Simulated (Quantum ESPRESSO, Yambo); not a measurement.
An input for Yambo 5.3.0 (FeS2 (Marcasite)):

```
optics
bss
bse
em1s
dipoles
rim_cut
RandQpts= 1000000
RandGvec= 1 RL
Chimod= "HARTREE"
BSKmod= "SEX"
BSEmod= "resonant"
BSSmod= "d"
BSENGexx= 30 Ry
BSENGBlk= 4 Ry
% BSEQptR
 1 | 1 |
%
% BSEBands
 19 | 34 |
%
% BEnRange
 0 | 5 | eV
%
% BDmRange
 0.1 | 0.1 | eV
%
BEnSteps= 101
% BLongDir
 1 | 0 | 0 |
%
% BndsRnXs
 1 | 58 |
%
NGsBlkXs= 4 Ry
% LongDrXs
 1 | 1 | 1 |
%
% KfnQP_E
 0.274 | 1.0 | 1.0 |
%
WRbsWF
```

The database entry behind the starting cell differs from later determinations by our own check (an axis about 0.6 % short against later determinations), so it need not match the best structure at ambient conditions.

```sh
OMP_NUM_THREADS=1 mpirun -n 4 yambo -F bse12.in -J bse12 -C bse12 > bse12.log
```

The stored states that it reads are on a 4×4×6 mesh. It takes space group Pnnm (No. 58, orthorhombic). The conventional cell has a = 4.440 Å, b = 5.390 Å, c = 3.370 Å, α = 90.00°, β = 90.00°, γ = 90.00°. Nearest to Fe lie 6 S at 2.21 to 2.24 Å. Nearest to S lie 3 Fe at 2.21 to 2.24 Å and 1 S at 2.25 Å. Farther neighbours and most contacts between anions are not listed.

**Question.** Estimate wall time and host memory on 4 MPI ranks of Arm Neoverse V1, shared host.

It took 14 min; on shared hardware allow 7.1 min to 28 min. Peak host memory was 3.4 GiB.

The kernel grows as the square of the matrix size, and full diagonalisation as its cube.

[Paths, hosts, dates, memory and timing lines, banners, echoed tables and standing remarks are left out of the program output.]

[Logs are printed without paths, hosts, clocks, repeated set-up lines and the standing remarks that a program may print on its own settings, such as how far it seeks lower states.]

[Runs of the session that timed out or met a known fault of the program may be left out.]

[Hosts, paths, dates, database ids (printed as entryN), source tags and the programs' standing remarks are cut or masked in the printed files.]

[This study's Quantum ESPRESSO runs used version 7.5.]
